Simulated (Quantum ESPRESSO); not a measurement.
# Grüneisen parameters and expansion of LiCl (Fm-3m)

Wanted: mode Grüneisen parameters of LiCl and a free-energy fit over volumes.

Measurements to reproduce:
- volume expansion coefficient 131.4 1e-6/K and heat capacity C_P per formula unit 48.1 J/mol/K near room temperature (given in “High-Throughput Prediction of Finite-Temperature Properties using the Quasi-Harmonic Approximation”, 2016, arXiv:1603.06924)
- volume expansion coefficient 131.1 1e-6/K near room temperature (given in “Descriptors for thermal expansion in solids”, 2017, arXiv:1701.03966)

Program: Quantum ESPRESSO 7.5. Level of theory: DFT LDA, scalar-relativistic, plane waves, GBRV ultrasoft pseudopotentials. Results are calculated unless marked as measured.

The database entry behind the starting cell differs from later determinations by our own check (0.1 to 0.3 % short, probably kX units), so it need not match the best structure at ambient conditions.

## Step 1: Starting point

It takes space group Fm-3m (No. 225, cubic). The conventional cell has a = 5.130 Å, b = 5.130 Å, c = 5.130 Å, α = 90.00°, β = 90.00°, γ = 90.00°. Nearest to Li lie 6 Cl at 2.56 Å. Cl has 6 Li at 2.56 Å nearest. Farther neighbours and most contacts between anions are not listed.

## Step 2: Probe on a coarse mesh

Before spending time, one coarse run tells the gap and the pressure of the starting cell.

probe.in

```
&CONTROL
  calculation = 'scf'
  prefix      = 'x'
  outdir      = './tmp'
  pseudo_dir  = './pseudo'
  tprnfor     = .true.
  tstress     = .true.
  verbosity   = 'high'
/
&SYSTEM
  ibrav       = 0
  nat         = 2
  ntyp        = 2
  ecutwfc     = 45.0
  ecutrho     = 270.0
  occupations = 'smearing'
  smearing    = 'gaussian'
  degauss     = 0.01
/
&ELECTRONS
  conv_thr         = 1.0d-07
  mixing_beta      = 0.7
  electron_maxstep = 100
/
ATOMIC_SPECIES
 Li      6.9400  Li.upf
 Cl     35.4500  Cl.upf
CELL_PARAMETERS angstrom
     0.000000000    2.564770000    2.564770000
     2.564770000    0.000000000    2.564770000
     2.564770000    2.564770000    0.000000000
ATOMIC_POSITIONS crystal
 Li     0.000000000   0.000000000   0.000000000
 Cl     0.500000000   0.500000000   0.500000000
K_POINTS automatic
 6 6 6 0 0 0
```

Launch:

```
$ OMP_NUM_THREADS=1 mpirun -n 4 pw.x -nk 4 -in probe.in > probe.out
```

Output:

```text
Program PWSCF v.7.5

     This program is part of the open-source Quantum ESPRESSO suite
     for quantum simulation of materials; please cite
         "P. Giannozzi et al., J. Phys.:Condens. Matter 21 395502 (2009);
         "P. Giannozzi et al., J. Phys.:Condens. Matter 29 465901 (2017);
         "P. Giannozzi et al., J. Chem. Phys. 152 154105 (2020);
     in publications or presentations arising from this work. More details at

     Message from routine setup:
     using ibrav=0 with symmetry is DISCOURAGED, use correct ibrav instead

     G-vector sticks info
     --------------------
     sticks:   dense  smooth     PW     G-vecs:    dense   smooth      PW
     Sum         859     583    187                16889     9377    1639

     Using Slab Decomposition

     bravais-lattice index     =            0
     lattice parameter (alat)  =       6.8543  a.u.
     unit-cell volume          =     227.7046 (a.u.)^3
     number of atoms/cell      =            2
     number of atomic types    =            2
     number of electrons       =        10.00
     number of Kohn-Sham states=            9
     kinetic-energy cutoff     =      45.0000  Ry
     charge density cutoff     =     270.0000  Ry
     scf convergence threshold =      1.0E-07
     mixing beta               =       0.7000
     number of iterations used =            8  plain     mixing
     Exchange-correlation=  SLA  PZ   NOGX NOGC
                           (   1   1   0   0   0   0   0)

     celldm(1)=   6.854287  celldm(2)=   0.000000  celldm(3)=   0.000000
     celldm(4)=   0.000000  celldm(5)=   0.000000  celldm(6)=   0.000000

     crystal axes: (cart. coord. in units of alat)
               a(1) = (   0.000000   0.707107   0.707107 )
               a(2) = (   0.707107   0.000000   0.707107 )
               a(3) = (   0.707107   0.707107   0.000000 )

     reciprocal axes: (cart. coord. in units 2 pi/alat)
               b(1) = ( -0.707107  0.707107  0.707107 )
               b(2) = (  0.707107 -0.707107  0.707107 )
               b(3) = (  0.707107  0.707107 -0.707107 )

     PseudoPot. # 1 for Li read from file:
     ./pseudo/Li.upf
     Pseudo is Ultrasoft, Zval =  3.0
     Using radial grid of  751 points,  5 beta functions with:
                l(1) =   0
                l(2) =   0
                l(3) =   0
                l(4) =   1
                l(5) =   1
     Q(r) pseudized with 10 coefficients,  rinner =    1.150   1.150   1.150

     PseudoPot. # 2 for Cl read from file:
     ./pseudo/Cl.upf
     Pseudo is Ultrasoft + core correction, Zval =  7.0
     Using radial grid of  909 points,  6 beta functions with:
                l(1) =   0
                l(2) =   0
                l(3) =   1
                l(4) =   1
                l(5) =   2
                l(6) =   2
     Q(r) pseudized with  8 coefficients,  rinner =    1.300   1.300   1.300
                                                       1.300   1.300

     atomic species   valence    mass     pseudopotential
     Li                3.00     6.94000     Li( 1.00)
     Cl                7.00    35.45000     Cl( 1.00)

     48 Sym. Ops., with inversion, found

                                    s                        frac. trans.

      isym =  1     identity

 cryst.   s( 1) = (     1          0          0      )
                  (     0          1          0      )
                  (     0          0          1      )

 cart.    s( 1) = (  1.0000000 -0.0000000  0.0000000 )
                  ( -0.0000000  1.0000000  0.0000000 )
                  ( -0.0000000  0.0000000  1.0000000 )

      isym =  2     180 deg rotation - cart. axis [0,0,1]

 cryst.   s( 2) = (     0          1         -1      )
                  (     1          0         -1      )
                  (     0          0         -1      )

 cart.    s( 2) = ( -1.0000000  0.0000000  0.0000000 )
                  (  0.0000000 -1.0000000  0.0000000 )
                  (  0.0000000 -0.0000000  1.0000000 )

      isym =  3     180 deg rotation - cart. axis [0,1,0]

 cryst.   s( 3) = (     0         -1          1      )
                  (     0         -1          0      )
                  (     1         -1          0      )

 cart.    s( 3) = ( -1.0000000 -0.0000000 -0.0000000 )
                  (  0.0000000  1.0000000 -0.0000000 )
                  (  0.0000000  0.0000000 -1.0000000 )

      isym =  4     180 deg rotation - cart. axis [1,0,0]

 cryst.   s( 4) = (    -1          0          0      )
                  (    -1          0          1      )
                  (    -1          1          0      )

 cart.    s( 4) = (  1.0000000  0.0000000 -0.0000000 )
                  ( -0.0000000 -1.0000000 -0.0000000 )
                  ( -0.0000000 -0.0000000 -1.0000000 )

      isym =  5     180 deg rotation - cart. axis [1,1,0]

 cryst.   s( 5) = (    -1          0          1      )
[...]
cart.    s( 5) = ( -0.0000000  1.0000000 -0.0000000 )
[...]
isym =  6     180 deg rotation - cart. axis [1,-1,0]

 cryst.   s( 6) = (     0         -1          0      )
[...]
cart.    s( 6) = (  0.0000000 -1.0000000 -0.0000000 )
[...]
isym =  7      90 deg rotation - cart. axis [0,0,-1]

 cryst.   s( 7) = (     0          1          0      )
[...]
cart.    s( 7) = (  0.0000000  1.0000000  0.0000000 )
[...]
isym =  8      90 deg rotation - cart. axis [0,0,1]

 cryst.   s( 8) = (     1          0         -1      )
[...]
cart.    s( 8) = ( -0.0000000 -1.0000000  0.0000000 )
[...]
isym =  9     180 deg rotation - cart. axis [1,0,1]

 cryst.   s( 9) = (    -1          1          0      )
[...]
cart.    s( 9) = (  0.0000000  0.0000000  1.0000000 )
[...]
isym = 10     180 deg rotation - cart. axis [-1,0,1]

 cryst.   s(10) = (     0          0         -1      )
[...]
cart.    s(10) = ( -0.0000000  0.0000000 -1.0000000 )
[...]
isym = 11      90 deg rotation - cart. axis [0,1,0]

 cryst.   s(11) = (     0          0          1      )
[...]
cart.    s(11) = ( -0.0000000 -0.0000000  1.0000000 )
[...]
isym = 12      90 deg rotation - cart. axis [0,-1,0]

 cryst.   s(12) = (     1         -1          0      )
[...]
cart.    s(12) = (  0.0000000 -0.0000000 -1.0000000 )
[...]
isym = 13     180 deg rotation - cart. axis [0,1,1]

[...]
0.0000

          k = 0.2357 0.2357-0.2357 (  1167 PWs)   bands (ev):

   -40.9625 -11.4629  -0.8330   1.2579   1.2579   8.1572  11.1412  11.1412
    12.8547

     occupation numbers
     1.0000   1.0000   1.0000   1.0000   1.0000   0.0000   0.0000   0.0000
     0.0000

          k =-0.3536-0.3536 0.3536 (  1170 PWs)   bands (ev):

   -40.9617 -11.3028  -1.4382   1.1984   1.1984   7.8487  10.6022  10.6022
    14.1179

     occupation numbers
     1.0000   1.0000   1.0000   1.0000   1.0000   0.0000   0.0000   0.0000
     0.0000

          k = 0.2357 0.0000-0.0000 (  1171 PWs)   bands (ev):

   -40.9639 -11.7066   0.6385   1.1403   1.1403   8.6593  11.5659  11.8153
    13.2195

     occupation numbers
     1.0000   1.0000   1.0000   1.0000   1.0000   0.0000   0.0000   0.0000
     0.0000

          k = 0.3536 0.1179-0.1179 (  1164 PWs)   bands (ev):

   -40.9626 -11.4595  -0.4604   0.8969   0.9294   9.3038  10.7246  11.3111
    12.5328

     occupation numbers
     1.0000   1.0000   1.0000   1.0000   1.0000   0.0000   0.0000   0.0000
     0.0000

          k =-0.2357-0.4714 0.4714 (  1153 PWs)   bands (ev):

   -40.9615 -11.2428  -1.2292   0.5290   0.9483   8.8500  10.4789  11.4423
    13.0099

     occupation numbers
     1.0000   1.0000   1.0000   1.0000   1.0000   0.0000   0.0000   0.0000
     0.0000

          k =-0.1179-0.3536 0.3536 (  1156 PWs)   bands (ev):

   -40.9617 -11.3001  -1.0085   0.3775   1.1783   8.8850  10.9472  11.1005
    12.7294

     occupation numbers
     1.0000   1.0000   1.0000   1.0000   1.0000   0.0000   0.0000   0.0000
     0.0000

          k = 0.0000-0.2357 0.2357 (  1159 PWs)   bands (ev):

[...]
occupation numbers
[...]
k = 0.4714 0.0000-0.0000 (  1150 PWs)   bands (ev):

[...]
occupation numbers
[...]
k =-0.1179-0.5893 0.5893 (  1155 PWs)   bands (ev):

[...]
occupation numbers
[...]
k =-0.0000-0.4714 0.4714 (  1141 PWs)   bands (ev):

[...]
occupation numbers
[...]
k =-0.7071 0.0000 0.0000 (  1162 PWs)   bands (ev):

   -40.9607 -11.0475  -1.5358   0.3195   0.3195   9.0369   9.4071  13.5488
    15.1871

     occupation numbers
     1.0000   1.0000   1.0000   1.0000   1.0000   0.0000   0.0000   0.0000
     0.0000

          k =-0.2357-0.4714 0.7071 (  1159 PWs)   bands (ev):

   -40.9615 -11.2392  -0.8505   0.0458   0.8130  10.1448  10.4971  10.8102
    12.9631

     occupation numbers
     1.0000   1.0000   1.0000   1.0000   1.0000   0.0000   0.0000   0.0000
     0.0000

          k =-0.1179-0.3536 0.5893 (  1164 PWs)   bands (ev):

   -40.9610 -11.1213  -0.9863  -0.3398   0.6485  10.0228  10.4967  12.0531
    12.2929

     occupation numbers
     1.0000   1.0000   1.0000   1.0000   1.0000   0.0000   0.0000   0.0000
     0.0000

          k =-0.7071 0.2357 0.0000 (  1166 PWs)   bands (ev):

   -40.9607 -11.0547  -1.1610  -0.2568   0.3548   9.8845  10.5331  12.4390
    12.5536

     occupation numbers
     1.0000   1.0000   1.0000   1.0000   1.0000   0.0000   0.0000   0.0000
     0.0000

     the Fermi energy is     5.5090 ev

!    total energy              =     -47.85747286 Ry
     estimated scf accuracy    <       0.00000002 Ry
     smearing contrib. (-TS)   =      -0.00000000 Ry
     internal energy E=F+TS    =     -47.85747286 Ry

     The total energy is F=E-TS. E is the sum of the following terms:
     one-electron contribution =     -10.58304301 Ry
     hartree contribution      =       7.55758468 Ry
     xc contribution           =     -12.67715106 Ry
     ewald contribution        =     -32.15486348 Ry

     convergence has been achieved in   5 iterations

     negative rho (up, down):  1.416E-02 0.000E+00

     Forces acting on atoms (cartesian axes, Ry/au):

     atom    1 type  1   force =    -0.00000000    0.00000000   -0.00000000
     atom    2 type  2   force =     0.00000000    0.00000000    0.00000000
     The non-local contrib.  to forces
     atom    1 type  1   force =     0.00000000    0.00000000    0.00000000
     atom    2 type  2   force =     0.00000000   -0.00000000   -0.00000000
     The ionic contribution  to forces
     atom    1 type  1   force =     0.00000000    0.00000000    0.00000000
     atom    2 type  2   force =     0.00000000   -0.00000000    0.00000000
     The local contribution  to forces
     atom    1 type  1   force =     0.00000000    0.00000000    0.00000000
     atom    2 type  2   force =    -0.00000000   -0.00000000   -0.00000000
     The core correction contribution to forces
     atom    1 type  1   force =     0.00000000    0.00000000    0.00000000
     atom    2 type  2   force =    -0.00000000    0.00000000   -0.00000000
     The Hubbard contrib.    to forces
     atom    1 type  1   force =     0.00000000    0.00000000    0.00000000
     atom    2 type  2   force =     0.00000000    0.00000000    0.00000000
     The SCF correction term to forces
     atom    1 type  1   force =    -0.00000000    0.00000000    0.00000000
     atom    2 type  2   force =    -0.00000000    0.00000000    0.00000000

     Total force =     0.000000     Total SCF correction =     0.000000

     Computing stress (Cartesian axis) and pressure

     negative rho (up, down):  1.416E-02 0.000E+00
          total   stress  (Ry/bohr**3)                   (kbar)     P=      -32.64
  -0.00022190  -0.00000000  -0.00000000          -32.64       -0.00       -0.00
  -0.00000000  -0.00022190   0.00000000           -0.00      -32.64        0.00
  -0.00000000   0.00000000  -0.00022190           -0.00        0.00      -32.64

     kinetic stress (kbar)   6256.97     -0.00     -0.00
                               -0.00   6256.97     -0.00
                               -0.00     -0.00   6256.97

     local   stress (kbar)  -2881.93     -0.00     -0.00
                               -0.00  -2881.93     -0.00
                               -0.00     -0.00  -2881.93

     nonloc. stress (kbar)   4027.87     -0.00      0.00
                               -0.00   4027.87      0.00
                                0.00      0.00   4027.87

     hartree stress (kbar)   1627.49      0.00      0.00
                                0.00   1627.49      0.00
                                0.00      0.00   1627.49

     exc-cor stress (kbar)    339.35      0.00      0.00
                                0.00    339.35      0.00
                                0.00      0.00    339.35

     corecor stress (kbar)  -2478.01      0.00     -0.00
                                0.00  -2478.01     -0.00
                               -0.00     -0.00  -2478.01

     ewald   stress (kbar)  -6924.39      0.00     -0.00
                                0.00  -6924.39      0.00
                               -0.00      0.00  -6924.39

     hubbard stress (kbar)      0.00      0.00      0.00
                                0.00      0.00      0.00
                                0.00      0.00      0.00

     DFT-D   stress (kbar)      0.00      0.00      0.00
[...]
XDM     stress (kbar)      0.00      0.00      0.00
[...]
dft-nl  stress (kbar)      0.00      0.00      0.00
                                0.00      0.00      0.00
                                0.00      0.00      0.00

     TS-vdW  stress (kbar)      0.00      0.00      0.00
                                0.00      0.00      0.00
                                0.00      0.00      0.00

     MDB     stress (kbar)      0.00      0.00      0.00
                                0.00      0.00      0.00
                                0.00      0.00      0.00

     3D-RISM stress (kbar)      0.00      0.00      0.00
                                0.00      0.00      0.00
                                0.00      0.00      0.00

     Writing all to output data dir ./tmp/x.save/ :
     XML data file, charge density, pseudopotentials, collected wavefunctions

   JOB DONE.
```

It took 2 s on 4 MPI ranks of Intel Xeon 6975P-C (Granite Rapids), shared host; 7.2 s of CPU time.

A gap read on the k-mesh alone can miss the band edges.

This step gave:

* volume per atom: 16.87 Å³
* pressure: -3.264 GPa
* gap on the k-mesh: 5.985 eV

The start is under -3.3 GPa at this level and looks like an insulator or semiconductor on this mesh.

(Continued in part 2 of 8.)

[Logs are printed without paths, hosts, clocks, repeated set-up lines and the standing remarks that a program may print on its own settings, such as how far it seeks lower states.]

[Hosts, paths, dates, database ids (printed as entryN), source tags and the programs' standing remarks are cut or masked in the printed files.]

[A step with changed settings may run another functional than the one named; its input shows which.]

[Of the runs on displaced cells, only some may be shown.]
